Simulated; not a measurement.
# How settings change the result for generalised stacking fault on (110) of BePd (80 atoms)

One fixed geometry of generalised stacking fault on (110) of BePd (80 atoms) is solved on a ladder of settings. A setting counts as converged where the r.m.s. difference of forces stays under 1 % of the r.m.s. force.

Method: Kohn-Sham DFT, PBE, PAW (set soft_2), plane waves.

Most raw output is cut from this account.

## 1. The structure

The cell holds 80 atoms: 40 Be and 40 Pd. Its edges and angles: a = 5.626 Å, b = 7.956 Å, c = 19.913 Å, α = 90.0°, β = 87.3°, γ = 90.0°. It derives from BePd (CsCl-type). CsCl-type BePd (a = 2.813 Å), cell with z along [110], 2 x 2 x 5 periods; the third cell vector is tilted by 0.333 of [001] and lengthened by 0 Å, so the cell holds one fault; displaced by a Gaussian of 0.01 Å.

Before any run, some limits are plain. The cell is under 6 Å thick along one periodic direction, so every atom has periodic images of itself close by, which move with it. The host structure and its lattice constant were typed by rule, without a check against the phase diagram.

## 2. Plane-wave single point

The first run fixes the reference, at a cutoff of 420 eV.

input.yaml reads:

```yaml
crystal:
  lattice:
    - [5.626, 0.0, 0.0]
    - [0.0, 7.95637, 0.0]
    - [0.93769, 0.0, 19.89091]
  atoms:
    - { symbol: Be, position: [0.83545, 0.00027, 0.99902] }
    - { symbol: Pd, position: [0.23369, 0.99952, 0.09869] }
    - { symbol: Be, position: [0.33219, 0.99772, 0.00056] }
    - { symbol: Pd, position: [0.73277, 0.99882, 0.0999] }
    - { symbol: Be, position: [0.83063, 0.50274, 0.99906] }
    - { symbol: Pd, position: [0.23261, 0.5016, 0.099] }
    - { symbol: Be, position: [0.33489, 0.4996, 0.99955] }
    - { symbol: Pd, position: [0.73332, 0.50184, 0.09976] }
[... 68 atom lines left out ...]
    - { symbol: Be, position: [0.85072, 0.75024, 0.89841] }
    - { symbol: Pd, position: [0.08425, 0.75022, 0.0001] }
    - { symbol: Be, position: [0.35346, 0.75146, 0.89852] }
    - { symbol: Pd, position: [0.58211, 0.74853, 0.99856] }
kpoints:
  mp_grid: { grid: [4, 3, 1] }
hamiltonian:
  xc: pbe
scf:
  occupations: { method: cold, width: 0.15 }
output:
  forces: true
  stress: true
  populations: true
  dos:
    method: { smearing: { sigma: 0.15 } }
    de: 0.1
    projected: { site_lists: { Be: [Be], Pd: [Pd] } }
  eigenvalues: true
  write_density: true
  write_potential: true
  volumetric_format: npy
  elf: true
```

Launch:

```console
$ dft run input.yaml --threads 8 --pin off --max-ram 15872MiB --backend cpu --events-out ev --progress --plain --runs-dir out
```

Run time: 48 s. Hardware: 8 threads of Intel Xeon 6975P-C (Granite Rapids), shared host; peak memory 9.6 GiB.

The program notes that it cut back its work space to fit the memory limit.

Numbers from this run:

```
free energy                             : -282667.2796 eV
free energy per atom                    : -3533.3410 eV/atom
SCF cycles                              : 9
pressure                                : 4.532 GPa
r.m.s. force component                  : 0.4282 eV/Å
longest force                           : 2.405 eV/Å
Fermi energy                            : 16.91 eV
levels partly filled by over 2 per cent : 51
spilling of the projection              : 0.05009
```

The r.m.s. force component of 0.43 eV/Å and the pressure of 4.5 GPa set the scale for the differences below.

## 3. Support functions high

With localised support functions most steps grow linearly with size, though the diagonalisation grows faster unless the density matrix is cut; this run measures error and cost at this size. The level high gives here a grid of 36×48×120 points and a radius of 4.20 Å.

This step: Kohn-Sham DFT, PBE, PAW (set soft_2), localised support functions (high).

input.yaml, the sections that differ from step 2:

```yaml
scf:
  occupations: { method: cold, width: 0.15 }
  eigensolver: { kind: { support_functions: { accuracy: high } } }
  mixing: { beta: 0.4 }
  max_iter: 150
output:
  forces: true
  stress: true
# crystal, kpoints, hamiltonian: as in step 2
```

Elapsed: 6.1 min, on 8 threads; peak memory 5.5 GiB.

The program notes that the band table was not solved further than the SCF left it, the correction for the support functions is uncertain, the support functions were not fully converged and it switched symmetry off.

Keys that differ from the reference: support_functions.accuracy = "high", scf.max_iter = 150 and scf.mixing.beta = 0.4.

Forces differ from the reference by 0.18 meV/Å r.m.s., 0.043 % of their size, well within a tolerance of 1 %; the energy by -1.7 meV/atom. It took 6.1 min and 38 cycles; the reference's time can't be set against it, since the two runs asked for unlike analyses.

## 4. Spin polarised

Spin is switched on, but no starting moments are typed.

This step: Kohn-Sham DFT, PBE, PAW (set soft_2), plane waves.

input.yaml, the sections that differ from step 3:

```yaml
scf:
  occupations: { method: cold, width: 0.15 }
  lower_state_search: "off"
output:
  forces: true
  stress: true
  populations: intrinsic
  dos:
    method: { smearing: { sigma: 0.1 } }
    de: 0.1
    projected: { site_lists: { Be: [Be], Pd: [Pd] } }
  eigenvalues: true
magnetization:
  spin_polarized: true
# crystal, kpoints, hamiltonian: as in step 3
```

The job ended after 99 s (8 threads; peak memory 9.8 GiB; 13 min of CPU time).

The program notes that spin was on with no starting moments and the stability of the SCF solution was not settled.

Keys that differ from the reference: magnetization.spin_polarized = true and scf.lower_state_search = "off".

Forces differ from the reference by 0.014 meV/Å r.m.s., 0.0032 % of their size. It took 99 s and 16 cycles; the reference's time can't be set against it, since the two runs asked for unlike analyses. The run ended on the unpolarised solution; from a start without moments that doesn't show that none is preferred.

Numbers from this run:

- free energy: -282667.2796 eV
- free energy per atom: -3533.3410 eV/atom
- SCF cycles: 16
- pressure: 4.532 GPa
- r.m.s. force component: 0.4282 eV/Å
- longest force: 2.405 eV/Å
- Fermi energy: 16.91 eV
- levels partly filled by over 2 per cent: 102
- spilling of the projection: 0.000417

Length of the force by element and coordination:

| element | coordination | atoms | mean length of the force (eV/Å) | spread | least | most |
| --- | --- | --- | --- | --- | --- | --- |
| Be | all | 40 | 0.469 | 0.757 | 0.0369 | 2.41 |
| Be | 12 | 2 | 1.92 | 0.0053 | 1.91 | 1.92 |
| Be | 13 | 6 | 1.99 | 0.206 | 1.79 | 2.41 |
| Be | 14 | 32 | 0.0929 | 0.0321 | 0.0369 | 0.169 |
| Pd | all | 40 | 0.352 | 0.428 | 0.0142 | 1.61 |
| Pd | 13 | 8 | 1.18 | 0.199 | 0.982 | 1.61 |
| Pd | 14 | 32 | 0.144 | 0.0596 | 0.0142 | 0.299 |

States in the cell by windows of 1 eV, zero at the Fermi level; the larger projections on atomic orbitals stand beside the total:

| from (eV) | to (eV) | total up | total down | Pd d | Be s |
| --- | --- | --- | --- | --- | --- |
| -10 | -9 | 1.2 | 1.2 | 0.0 | 2.1 |
| -9 | -8 | 3.9 | 3.9 | 0.4 | 6.6 |
| -8 | -7 | 7.4 | 7.4 | 3.3 | 9.7 |
| -7 | -6 | 28.8 | 28.8 | 40.3 | 13.4 |
| -6 | -5 | 44.2 | 44.2 | 79.1 | 3.3 |
| -5 | -4 | 39.3 | 39.3 | 72.0 | 2.3 |
| -4 | -3 | 53.2 | 53.2 | 98.0 | 4.3 |
| -3 | -2 | 42.9 | 42.9 | 73.7 | 6.2 |
| -2 | -1 | 11.6 | 11.6 | 13.1 | 4.4 |
| -1 | 0 | 7.6 | 7.6 | 4.2 | 1.5 |
| 0 | 1 | 13.0 | 13.0 | 5.5 | 1.3 |
| 1 | 2 | 10.6 | 10.6 | 2.6 | 1.1 |
| 2 | 3 | 8.5 | 8.5 | 1.2 | 0.5 |
| 3 | 4 | 5.5 | 5.5 | 0.5 | 0.5 |
| 4 | 5 | 5.6 | 5.6 | 0.5 | 1.3 |

The stored curve holds about 480 of the 800 electrons; the rest, give or take the few that broadening carries across the Fermi level, lie in deeper levels below its range.

The levels nearest the highest filled one (over half full), pooled over k-points and spins:

| level less the highest filled one (eV) | occupation |
| --- | --- |
| -0.003 | 0.526 |
| -0.003 | 0.526 |
| -0.0025 | 0.523 |
| -0.0025 | 0.523 |
| 0 | 0.511 |
| 0 | 0.511 |
| 0.0025 | 0.499 |
| 0.0025 | 0.499 |
| 0.0075 | 0.474 |
| 0.0075 | 0.474 |
| 0.0119 | 0.453 |
| 0.0119 | 0.453 |

## 5. Cutoff 300 eV

The basis is cut, and this run measures the price in accuracy. It goes from 420 to 300 eV.

input.yaml, the sections that differ from step 4:

```yaml
scf:
  occupations: { method: cold, width: 0.15 }
output:
  forces: true
  stress: true
  populations: true
  dos:
    method: { smearing: { sigma: 0.1 } }
    de: 0.1
    projected: { site_lists: { Be: [Be], Pd: [Pd] } }
  eigenvalues: true
basis:
  ecutwfc: "300 eV"
# crystal, kpoints, hamiltonian: as in step 4
# magnetization: removed
```

Run time: 32 s. Hardware: 8 threads; peak memory 7.7 GiB.

The program notes that the cutoff lies under the one recommended for these potentials.

Forces differ from the reference by 4.3 meV/Å r.m.s., 1.0 % of their size, over a tolerance of 1 %; the energy by +101 meV/atom. The setting is coarser than the default on purpose.

## 6. Accuracy high

The program's preset is set to high. The cutoff stays at 420 eV, so this doesn't test the plane-wave basis.

Edit input.yaml of step 5 so:

```diff
@@ -18,3 +18,3 @@
   dos:
-    method: { smearing: { sigma: 0.1 } }
+    method: { smearing: { sigma: 0.08 } }
     de: 0.1
@@ -22,3 +22,2 @@
   eigenvalues: true
-basis:
-  ecutwfc: "300 eV"
+accuracy: high
```

Wall time 51 s (8 threads); peak memory 9.2 GiB; 6.5 min of CPU time.

Forces differ from the reference by 0.01 meV/Å r.m.s., 0.0023 % of their size, well within a tolerance of 1 %.

## 7. K-mesh 5×4×2

Large cells are often run on few k-points; this run checks whether the reference had enough.

input.yaml, the sections that differ from step 6:

```yaml
kpoints:
  mp_grid: { grid: [5, 4, 2] }
output:
  forces: true
  stress: true
  populations: true
  dos:
    method: { smearing: { sigma: 0.1 } }
    de: 0.1
    projected: { site_lists: { Be: [Be], Pd: [Pd] } }
  eigenvalues: true
# crystal, hamiltonian, scf: as in step 6
# accuracy: removed
```

It took 2.5 min on 8 threads; peak memory 11 GiB; 19 min of CPU time.

Forces differ from the reference by 8.9 meV/Å r.m.s., 2.1 % of their size, over a tolerance of 1 %; the energy by -1.5 meV/atom and the pressure by +0.092 GPa. It took 2.5 min and 9 cycles; the reference's time can't be set against it, since the two runs asked for unlike analyses. This is the tighter run, so the reference isn't converged in this setting (nor is this run shown to be).

## 8. Support functions low

With localised support functions most steps grow linearly with size, though the diagonalisation grows faster unless the density matrix is cut; this run measures error and cost at this size. The level low gives here a grid of 30×48×96 points and a radius of 3.51 Å.

This step: Kohn-Sham DFT, PBE, PAW (set soft_2), localised support functions (low).

input.yaml, the sections that differ from step 7:

```yaml
kpoints:
  mp_grid: { grid: [4, 3, 1] }
scf:
  occupations: { method: cold, width: 0.15 }
  eigensolver: { kind: { support_functions: { accuracy: low } } }
  mixing: { beta: 0.4 }
  max_iter: 150
output:
  forces: true
  stress: true
# crystal, hamiltonian: as in step 7
```

Elapsed: 74 s, on 8 threads; peak memory 2.9 GiB; 9.4 min of CPU time.

Keys that differ from the reference: support_functions.accuracy = "low", scf.max_iter = 150 and scf.mixing.beta = 0.4.

Forces differ from the reference by 0.59 meV/Å r.m.s., 0.14 % of their size, well within a tolerance of 1 %; the energy by -1.6 meV/atom and the pressure by +0.025 GPa. It took 74 s and 14 cycles; the reference's time can't be set against it, since the two runs asked for unlike analyses.

## 9. Cutoff 500 eV

A higher cutoff tests whether the basis of the reference is converged. It goes from 420 to 500 eV.

This step: Kohn-Sham DFT, PBE, PAW (set soft_2), plane waves.

input.yaml, the sections that differ from step 8:

```yaml
scf:
  occupations: { method: cold, width: 0.15 }
output:
  forces: true
  stress: true
  populations: true
  dos:
    method: { smearing: { sigma: 0.08 } }
    de: 0.1
    projected: { site_lists: { Be: [Be], Pd: [Pd] } }
  eigenvalues: true
basis:
  ecutwfc: "500 eV"
# crystal, kpoints, hamiltonian: as in step 8
```

Elapsed: 58 s, on 8 threads; peak memory 9.6 GiB.

Forces differ from the reference by 0.11 meV/Å r.m.s., 0.025 % of their size, well within a tolerance of 1 %; the energy by -1.2 meV/atom.

## 10. Γ point alone

Dropping to Γ tests how far the cell itself samples the zone.

input.yaml, the sections that differ from step 9:

```yaml
kpoints:
  mp_grid: { grid: [1, 1, 1] }
output:
  forces: true
  stress: true
  populations: true
  dos:
    method: { smearing: { sigma: 0.1 } }
    de: 0.1
    projected: { site_lists: { Be: [Be], Pd: [Pd] } }
  eigenvalues: true
# crystal, hamiltonian, scf: as in step 9
# basis: removed
```

The job ended after 4.4 s (8 threads; peak memory 1.5 GiB; 30 s of CPU time).

Forces differ from the reference by 162 meV/Å r.m.s., 38 % of their size, far over a tolerance of 1 %; the energy by +272 meV/atom and the pressure by +2.8 GPa. The setting is coarser than the default on purpose.

## 11. The ladder side by side

Differences are against the plane-wave reference (Kohn-Sham DFT, PBE, PAW (set soft_2), plane waves), whose r.m.s. force component is 0.428 eV/Å. Energies are set beside the reference only for runs with its functional, potentials and electron count. The program adds a Pulay correction for the finite basis to its stress, so pressure follows the cutoff otherwise than in a code without one. Times are for 8 threads of Intel Xeon 6975P-C (Granite Rapids), shared host. The reference's time includes the DOS, ELF and grids, which some other runs skip.

| run | Δ force, r.m.s. (meV/Å) | share of r.m.s. force (%) | Δ energy (meV/atom) | Δ pressure (GPa) | cycles | time | host memory (GiB) |
| --- | --- | --- | --- | --- | --- | --- | --- |
| reference | - | - | - | - | 9 | 48 s | 9.6 |
| support functions high ¶ | 0.183 | 0.0427 | -1.71 | -0.0136 | 38 | 6.1 min | 5.5 |
| spin polarised § | 0.014 | 0.0032 | 0 | 0 | 16 | 99 s | 9.8 |
| cutoff 300 eV | 4.35 | 1.02 | 101 | -0.0085 | 9 | 32 s | 7.7 |
| accuracy high | 0.01 | 0.0023 | 0 | 0 | 11 | 51 s | 9.2 |
| k-mesh 5×4×2 | 8.91 | 2.08 | -1.46 | 0.0923 | 9 | 2.5 min | 11 |
| support functions low | 0.592 | 0.138 | -1.61 | 0.025 | 14 | 74 s | 2.9 |
| cutoff 500 eV | 0.109 | 0.0254 | -1.20 | -0.0171 | 9 | 58 s | 9.6 |
| Γ point alone | 162 | 37.9 | 272 | 2.82 | 10 | 4.4 s | 1.5 |

§ No starting moments were typed, so this run doesn't test for magnetism. ¶ The program warns that the support functions of this run were not fully converged.

## 12. What the reference run shows

With the settings judged, the reference run is read for its physics.

Neighbours are counted within 2.98 Å (Be-Be), 2.72 Å (Be-Pd), 3.16 Å (Pd-Pd), cutoffs set anew for this text.

Length of the force by element and coordination:

(Unchanged from step 4.)

States in the cell by windows of 1 eV, zero at the Fermi level; the larger projections on atomic orbitals stand beside the total:

| from (eV) | to (eV) | total | Pd d | Be s |
| --- | --- | --- | --- | --- |
| -14 | -10 | 0.0 | 0.0 | 0.0 |
| -10 | -9 | 2.7 | 0.0 | 2.4 |
| -9 | -8 | 8.1 | 0.5 | 6.9 |
| -8 | -7 | 15.0 | 3.6 | 9.4 |
| -7 | -6 | 58.1 | 41.0 | 13.2 |
| -6 | -5 | 93.5 | 83.7 | 3.5 |
| -5 | -4 | 77.2 | 70.8 | 2.2 |
| -4 | -3 | 108.0 | 99.3 | 4.5 |
| -3 | -2 | 81.6 | 69.3 | 6.3 |
| -2 | -1 | 21.5 | 11.9 | 4.1 |
| -1 | 0 | 17.4 | 4.7 | 1.5 |
| 0 | 1 | 25.0 | 5.0 | 1.3 |
| 1 | 2 | 21.2 | 2.5 | 1.1 |
| 2 | 3 | 15.9 | 1.1 | 0.5 |
| 3 | 4 | 10.9 | 0.5 | 0.5 |
| 4 | 5 | 11.8 | 0.5 | 1.5 |

The stored curve holds about 483 of the 800 electrons; the rest, give or take the few that broadening carries across the Fermi level, lie in deeper levels below its range.

The levels nearest the highest filled one (over half full), pooled over k-points and spins:

| level less the highest filled one (eV) | occupation |
| --- | --- |
| -0.006 | 1.08 |
| -0.0042 | 1.06 |
| -0.003 | 1.05 |
| -0.003 | 1.05 |
| -0.0025 | 1.05 |
| 0 | 1.02 |
| 0.0025 | 0.997 |
| 0.0075 | 0.948 |
| 0.0119 | 0.906 |
| 0.0195 | 0.835 |
| 0.0217 | 0.815 |
| 0.0217 | 0.814 |

Electrostatic potential energy in the ca plane at fractional y = 0.000, with atoms of Be and Pd within 0.2 Å of it. With pseudopotentials it is smooth inside the atoms' cores, unlike the true potential.

Values in eV, 8 rows by 16 columns, each cell a mean:
```
 -1  12  10  -2  -9  15  15  -4 -14  16  16  -6 -12  15  14  -2
-11 -18 -26  14  14 -10 -15  12   9   0  -4   7   3   7   5   2
 13 -16 -28  15  16 -23 -33  15  17 -24 -35  15  17 -21 -32  14
 17  13  10   3  -2   7   2   7   4  -1  -9  11  11  -9 -20  14
  0  11  11  -2 -10  15  15  -4 -14  15  15  -5 -12  15  13  -1
-13 -20 -25  14  14  -9 -16  12   9  -1  -5   7   3   7   5   2
 12 -17 -26  15  16 -21 -34  15  17 -24 -35  15  17 -22 -31  15
 17  13  10   2  -2   7   1   8   5  -1  -9  12  11 -10 -20  14
```
Columns run along c (16.0 Å, from fractional 0.00 to 0.80 of the cell; values clipped at the 3rd and 97th percentile), rows up along a (5.6 Å). Atoms in or near the plane, at fractional coordinates: Pd at (0.10, 0.23), Be at (0.00, 0.33), Pd at (0.10, 0.73), Be at (0.20, 0.97), Pd at (0.30, 0.20), Be at (0.20, 0.46), Pd at (0.30, 0.70), Be at (0.40, 0.93), Pd at (0.50, 0.17), Be at (0.40, 0.43), Pd at (0.50, 0.66), Be at (0.60, 0.90), Pd at (0.70, 0.13), Be at (0.60, 0.40) and more.

(Part 1 of 2 ends here.)

[Logs are printed without paths, hosts, clocks, repeated set-up lines and the standing remarks that a program may print on its own settings, such as how far it seeks lower states.]

[Hosts, paths, dates, database ids (printed as entryN), source tags and the programs' standing remarks are cut or masked in the printed files.]
